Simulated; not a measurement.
# ThCo (Cmcm) as a conductor: channels at the Fermi level, part 2 of 3

Wanted: the ballistic conductance of ThCo (Cmcm) along low-index directions, as a figure of merit for narrow wires.

unnamed code; plane-wave DFT, PBEsol, PAW files, collinear spin; ballistic transport by layer matching (Landauer), zero bias.

So far. Step 2 (Ground state): The pressure of -3.3 GPa shows that this functional would shrink the cell, by an amount that the stiffness sets; the lattice is kept as given.

### Step 3. Current along the normal of (010)

The cell is set up so that its first two vectors span the (010) plane. A perfect crystal passes every channel, so the count of right-moving states at the Fermi level is the result. The mesh across the current, 18×20, is finer than the density's, because channels open and close sharply across the zone. Energies from -0.27 to 0.27 eV in steps of 0.036 eV cover the slope of the Fermi function at 300 K, so the program can form a conductance.

System of this step: ThCo. The structure is orthorhombic, space group Cmcm (No. 63). The conventional cell has a = 3.684 Å, b = 11.188 Å, c = 3.957 Å, α = 90.00°, β = 90.00°, γ = 90.00°. Nearest to Co lie 4 Th at 2.74 Å and 2 Co at 2.85 Å. Nearest to Th lie 4 Co at 2.74 Å. built on the (0 1 0) plane. Farther neighbours are not listed.

Input file input.yaml:

```yaml
crystal:
  lattice:
    - [3.95744871, 0.0, 0.0]
    - [0.0, 3.6840693692, 0.0]
    - [0.0, 0.0, 11.1884038256]
  atoms:
    - { symbol: Co, position: [0.25, 0.5, 0.0915921], spin: 2.0 }
    - { symbol: Th, position: [0.75, 0.0, 0.1321719] }
    - { symbol: Th, position: [0.25, 0.5, 0.3678281] }
    - { symbol: Co, position: [0.75, 0.0, 0.4084079], spin: 2.0 }
    - { symbol: Co, position: [0.25, 0.0, 0.5915921], spin: 2.0 }
    - { symbol: Th, position: [0.75, 0.5, 0.6321719] }
    - { symbol: Th, position: [0.25, 0.0, 0.8678281] }
    - { symbol: Co, position: [0.75, 0.5, 0.9084079], spin: 2.0 }
magnetization:
  spin_polarized: true
hamiltonian:
  xc: pbesol
scf:
  occupations: { method: fermi_dirac, width: 0.05 }
kpoints:
  mp_grid: { grid: [10, 11, 4] }
output:
  transmission:
    leads: [[0, 0]]
    kmesh: [18, 20]
    e_range: [-0.27, 0.27]
    de: 0.036
```

Command:

```
$ dft run input.yaml --threads 8 --pin off --max-ram 15360MiB --backend cpu --events-out ev --progress --plain --runs-dir out
```

Numbers of over 12 decimals in the logs are rounded to 6 here.

The log of the run:

```text
[...]
Crystal: 8 atoms, lattice volume = 163.122 Å³
Basis set: ecut = 420 eV, 3177 PW (Γ)
Bands: 75, of which v1, the nominal top of the filled ones, is band 58 counted from 1 (57 counted from 0)
Symmetry: 16 space group operations
[...]
k-points: 108 of 440
[...]
Starting moments: Σ|m| = 8 μB on 4 of 8 sites
[...]
SCF iter   1: F=—  HF=-72594.214573 eV  |F-HF|=—  |Δ(HF+E_count)|=         —  Δρ=1.09e-1 (↑1.09e-1 ↓9.27e-2)  dr2=4.17e0  dr2_m=1.46e1  M=1.656 μB ∫|m|=2.815 μB  β_m=0.30  ethr=3.10e-3  ⟨swp⟩=6.5  Hψ=62027  notcnv=0  defer=52
[...]
SCF iter  13: F=-72599.177961 eV  HF=-72599.177961 eV  |F-HF|=7.70e-9  |Δ(HF+E_count)|=   6.00e-9  Δρ=1.23e-6 (↑1.23e-6 ↓1.17e-6)  dr2=8.28e-9  dr2_m=1.36e-12  M=0.000 μB ∫|m|=0.000 μB  ethr=1.15e-11  ⟨swp⟩=13.1  Hψ=65211  notcnv=0
SCF 1 converged in 13 iterations: F = -72599.177961 eV  dr2 = 8.28e-9
[...]
transmission: 440 of 4400 steps passed
transmission: 880 of 4400 steps passed
[...]
transmission: 4400 of 4400 steps passed
SCF converged after 13 iterations
Magnetization: 0.0000 μB (58.0000 up, 58.0000 down)
Absolute magnetization: 0.0000 μB (∫|ρ↑−ρ↓|, with the PAW one-centre terms)
[...]
Per-site moments (μB) at R_I (Å): [(-6.720276822676338e-7, 1.130775), (1.9473494237527377e-7, 1.130775), (1.9473494211144712e-7, 1.130775), (-6.720276827472514e-7, 1.130775), (-6.720276824873965e-7, 1.130775), (1.9473494220793095e-7, 1.130775), (1.9473494238803803e-7, 1.130775), (-6.720276822473683e-7, 1.130775)]
Free energy (F): -72599.177961 eV
[...]
Internal energy: -72599.139219 eV  (E = F + TS)
E sigma→0 (E₀):  -72599.158590 eV
Entropy (-TS):   -0.038742 eV (-4.843 meV/atom)
Fermi energy:    17.109751 eV
[...]
--- Band table (eV; the first three rows and the last of 216) ---
  k-point 0 ↑: bands = [... 54 lower, 16.1817, 16.2675, 16.5962, 17.9105, 17.9283, 18.4137, 18.5536, 18.6430, ... 13 higher]
  k-point 1 ↑: bands = [... 54 lower, 16.1814, 16.2515, 16.9058, 17.8638, 17.8649, 18.2480, 18.6199, 18.7182, ... 13 higher]
  k-point 2 ↑: bands = [... 54 lower, 16.2074, 16.2074, 17.5942, 17.5942, 17.8682, 17.8682, 18.7868, 18.7868, ... 13 higher]
  k-point 107 ↓: bands = [... 54 lower, 16.1066, 16.1066, 17.8040, 17.8040, 17.8040, 17.8040, 18.4514, 18.4514, ... 13 higher]
--- Transmission ---
  basis      : 129 plane waves across, 20 finite elements along
  points     : 110, standing for a mesh of 18 x 20
  filling    : by the input's occupations and mesh, since the crystals that have channels conduct as metals do. If one of these is a semiconductor, that mesh has misplaced its level
  energies   : 16 from -0.270000 to 0.270000 eV about the Fermi level, 0.036000 eV apart; the leads are filled to 0.000000 eV, and channels, transmission and decay are at 0.018000 eV
  crystal 0  : Th4Co4, at the sites [0, 0], period 11.1884 Å: whole cells are its period
    offset         : up to 0.0000 Å between an atom of the period and one for which it stands
    filled         : 5.3 meV under the level at which it is neutral
    channels       : 9.416667e-1 up, 9.416667e-1 down
    conductance    : 4.8388e14 S/m² at 300 K; may be off by some 0.0 % by where its bands' edges are placed, 12.7 % from the k-mesh, 0.1 % from the distance to neutral
    slowest decay  : 0.0190 /Å at (0.3333, 0.4500)
```

Elapsed: 18 min, on 8 threads of Arm Neoverse N1, shared host; peak memory 2.1 GiB.

Numbers from this step:

- free energy: -72599.1780 eV
- energy at zero smearing: -72599.1586 eV
- cell area: 14.58 Å²
- ballistic conductance of the lead: 4.84e14 S/m²
- estimated errors of the lead's conductance: 0, 12.7, 0.1 % (band edges, k-mesh, distance from neutral)
- lead conductance per cell: 0.9105 G₀

Per spin. Open channels, zone mean, lead up = lead down against energy, zero at the Fermi level:

```
energy (eV)  open channels, zone mean, lead up = lead down
     -0.270                                          0.925
     -0.234                                          0.886
     -0.198                                          0.903
     -0.162                                          0.903
     -0.126                                          0.903
     -0.090                                          0.869
     -0.054                                          0.869
     -0.018                                          0.925
      0.018                                          0.942
      0.054                                          0.914
      0.090                                          0.881
      0.126                                          0.969
      0.162                                          0.997
      0.198                                           1.02
      0.234                                           1.01
      0.270                                          0.969
```

Open channels over k1 and k2. At -0.0180 eV from the Fermi level (the log's summary may quote the solved energy on the other side of it), spin up.

Ten even steps from '0' (0.00) to '9' (3.00):
```
000600600300600600
003303060306030330
033303003330030333
663339300000393336
666666000000066666
666363300000336366
663363333333336336
633333333333333333
633333333333333333
030033333333333003
633333333333333333
633333333333333333
663363333333336336
666363300000336366
666666000000066666
663339300000393336
033303003330030333
003303060306030330
000600600300600600
000606600000660600
```
Columns: k1 (b1) from -0.5 to 0.444; rows upwards: k2 (b2) from -0.5 to 0.45.

Open channels over k1 and k2. At -0.0180 eV from the Fermi level (the log's summary may quote the solved energy on the other side of it), spin down.

Ten even steps from '0' (0.00) to '9' (3.00):
```
000600600300600600
003303060306030330
033303003330030333
663339300000393336
666666000000066666
666363300000336366
663363333333336336
633333333333333333
633333333333333333
030033333333333003
633333333333333333
633333333333333333
663363333333336336
666363300000336366
666666000000066666
663339300000393336
033303003330030333
003303060306030330
000600600300600600
000606600000660600
```
Columns: k1 (b1) from -0.5 to 0.444; rows upwards: k2 (b2) from -0.5 to 0.45.

Spin up, k parallel (0, 0); listed up to 1.5 Å⁻¹. Im kz of the slowest decaying states against energy, zero at the Fermi level:

```
energy (eV)  decay 1 (Å⁻¹)  decay 2 (Å⁻¹)  decay 3 (Å⁻¹)  decay 4 (Å⁻¹)
     -0.270          0.306          0.516          0.546          0.560
     -0.234          0.305          0.510          0.548          0.567
     -0.198          0.304          0.505          0.550          0.574
     -0.162          0.302          0.500          0.552          0.580
     -0.126          0.300          0.495          0.553          0.586
     -0.090          0.299          0.491          0.554          0.592
     -0.054          0.296          0.487          0.555          0.598
     -0.018          0.294          0.482          0.556          0.603
      0.018          0.291          0.478          0.556          0.608
      0.054          0.288          0.474          0.556          0.613
      0.090          0.284          0.470          0.550          0.562
      0.126          0.280          0.465          0.539          0.573
      0.162          0.276          0.461          0.533          0.578
      0.198          0.272          0.457          0.528          0.581
      0.234          0.266          0.453          0.525          0.583
      0.270          0.261          0.448          0.522          0.585
```

Spin down, k parallel (0, 0); listed up to 1.5 Å⁻¹. Im kz of the slowest decaying states against energy, zero at the Fermi level:

```
energy (eV)  decay 1 (Å⁻¹)  decay 2 (Å⁻¹)  decay 3 (Å⁻¹)  decay 4 (Å⁻¹)
     -0.270          0.306          0.516          0.546          0.560
     -0.234          0.305          0.510          0.548          0.567
     -0.198          0.304          0.505          0.550          0.574
     -0.162          0.302          0.500          0.552          0.580
     -0.126          0.300          0.495          0.553          0.586
     -0.090          0.299          0.491          0.554          0.592
     -0.054          0.296          0.487          0.555          0.598
     -0.018          0.294          0.482          0.556          0.603
      0.018          0.291          0.478          0.556          0.608
      0.054          0.288          0.474          0.556          0.613
      0.090          0.284          0.470          0.550          0.562
      0.126          0.280          0.465          0.539          0.573
      0.162          0.276          0.461          0.533          0.578
      0.198          0.272          0.457          0.528          0.581
      0.234          0.266          0.453          0.525          0.583
      0.270          0.261          0.448          0.522          0.585
```

The program's largest error estimate for it is 13 %, from the k-mesh.

By hand: G/A = G0 N/A = 7.748×10⁻⁵ S × 0.9105 / 14.58×10⁻²⁰ m² = 0.484×10¹⁵ S/m², with N the thermal mean of the channels per spin.

### Step 4. Current along the normal of (001)

The cell is set up so that its first two vectors span the (001) plane. A perfect crystal passes every channel, so the count of right-moving states at the Fermi level is the result.

System of this step: ThCo. Symmetry: Cmcm, No. 63, orthorhombic system. The conventional cell has a = 3.684 Å, b = 11.188 Å, c = 3.957 Å, α = 90.00°, β = 90.00°, γ = 90.00°. Nearest to Co lie 4 Th at 2.74 Å and 2 Co at 2.85 Å. Nearest to Th lie 4 Co at 2.74 Å. built on the (0 0 1) plane. Farther neighbours are not listed.

Input file input.yaml:

```yaml
crystal:
  lattice:
    - [5.8896678022, 0.0, 0.0]
    - [1.152218391, 3.4992513337, 0.0]
    - [0.0, 0.0, 3.95744871]
  atoms:
    - { symbol: Co, position: [0.8168158, 0.5915921, 0.25], spin: 2.0 }
    - { symbol: Th, position: [0.2643438, 0.8678281, 0.25] }
    - { symbol: Th, position: [0.7356562, 0.1321719, 0.75] }
    - { symbol: Co, position: [0.1831842, 0.4084079, 0.75], spin: 2.0 }
magnetization:
  spin_polarized: true
hamiltonian:
  xc: pbesol
scf:
  occupations: { method: fermi_dirac, width: 0.05 }
kpoints:
  mp_grid: { grid: [11, 11, 10] }
output:
  transmission:
    leads: [[0, 0]]
    kmesh: [22, 22]
    e_range: [-0.27, 0.27]
    de: 0.036
```

The log of the run:

```text
[...]
Crystal: 4 atoms, lattice volume = 81.561 Å³
Basis set: ecut = 420 eV, 1581 PW (Γ)
Bands: 38, of which v1, the nominal top of the filled ones, is band 29 counted from 1 (28 counted from 0)
Symmetry: 8 space group operations
[...]
k-points: 216 of 1210
[...]
Starting moments: Σ|m| = 4 μB on 2 of 4 sites
[...]
SCF iter   1: F=—  HF=-36297.177871 eV  |F-HF|=—  |Δ(HF+E_count)|=         —  Δρ=1.10e-1 (↑1.10e-1 ↓9.31e-2)  dr2=2.06e0  dr2_m=7.44e0  M=0.809 μB ∫|m|=1.380 μB  β_m=0.30  ethr=3.10e-3  ⟨swp⟩=6.4  Hψ=65726  notcnv=0  defer=1
[...]
SCF iter  13: F=-36299.587502 eV  HF=-36299.587502 eV  |F-HF|=2.71e-9  |Δ(HF+E_count)|=   3.19e-9  Δρ=1.04e-6 (↑1.04e-6 ↓9.25e-7)  dr2=2.98e-9  dr2_m=2.40e-12  M=0.000 μB ∫|m|=0.000 μB  ethr=3.21e-11  ⟨swp⟩=10.4  Hψ=61814  notcnv=0
SCF 1 converged in 13 iterations: F = -36299.587502 eV  dr2 = 2.98e-9
[...]
transmission: 216 of 2128 steps passed
transmission: 432 of 2128 steps passed
[...]
transmission: 2128 of 2128 steps passed
SCF converged after 13 iterations
Magnetization: 0.0000 μB (29.0000 up, 29.0000 down)
Absolute magnetization: 0.0000 μB (∫|ρ↑−ρ↓|, with the PAW one-centre terms)
[...]
Per-site moments (μB) at R_I (Å): [(-1.2655591354188382e-6, 1.130775), (4.151664499351007e-7, 1.130775), (4.151664497074877e-7, 1.130775), (-1.2655591356190618e-6, 1.130775)]
Free energy (F): -36299.587502 eV
[...]
Internal energy: -36299.566763 eV  (E = F + TS)
E sigma→0 (E₀):  -36299.577133 eV
Entropy (-TS):   -0.020739 eV (-5.185 meV/atom)
Fermi energy:    17.104429 eV
[...]
--- Band table (eV; the first three rows and the last of 432) ---
  k-point 0 ↑: bands = [... 25 lower, 15.8819, 16.1589, 16.2670, 17.9283, 18.4139, 18.8580, 18.9441, 19.1062, ... 5 higher]
  k-point 1 ↑: bands = [... 25 lower, 15.8630, 16.1352, 16.1990, 17.8628, 18.4145, 18.7298, 18.8272, 19.0305, ... 5 higher]
  k-point 2 ↑: bands = [... 25 lower, 15.7680, 16.0437, 16.0659, 17.7223, 18.2096, 18.3993, 18.5128, 18.7235, ... 5 higher]
  k-point 215 ↓: bands = [... 25 lower, 15.6904, 16.0108, 16.0108, 16.7752, 16.7752, 18.4640, 18.4640, 18.8576, ... 5 higher]
--- Transmission ---
  basis      : 181 plane waves across, 8 finite elements along
  points     : 133, standing for a mesh of 22 x 22
[...]
crystal 0  : Th2Co2, at the sites [0, 0], period 3.9574 Å: whole cells are its period
[...]
filled         : 10.9 meV under the level at which it is neutral
    channels       : 2.237603e0 up, 2.237603e0 down
[...]
```

Wall time 23 min (8 threads); peak memory 1.2 GiB; 1.9 h of CPU time.

This step gave:

- free energy: -36299.5875 eV
- energy at zero smearing: -36299.5771 eV
- Fermi energy: 17.10 eV
- cell area: 20.61 Å²
- ballistic conductance of the lead: 8.27e14 S/m²
- estimated errors of the lead's conductance: 0, 4, 0.6 % (band edges, k-mesh, distance from neutral)
- lead conductance per cell: 2.200 G₀

Per spin. Open channels, zone mean, lead up = lead down against energy, zero at the Fermi level:

```
energy (eV)  open channels, zone mean, lead up = lead down
     -0.270                                           2.06
     -0.234                                           2.01
     -0.198                                           1.98
     -0.162                                           1.98
     -0.126                                           1.96
     -0.090                                           2.14
     -0.054                                           2.15
     -0.018                                           2.18
      0.018                                           2.24
      0.054                                           2.31
      0.090                                           2.28
      0.126                                           2.29
      0.162                                           2.27
      0.198                                           2.25
      0.234                                           2.23
      0.270                                           2.28
```

(Part 2 of 3 ends here.)

[Logs are printed without paths, hosts, clocks, repeated set-up lines and the standing remarks that a program may print on its own settings, such as how far it seeks lower states.]

[Hosts, paths, dates, database ids (printed as entryN), source tags and the programs' standing remarks are cut or masked in the printed files.]
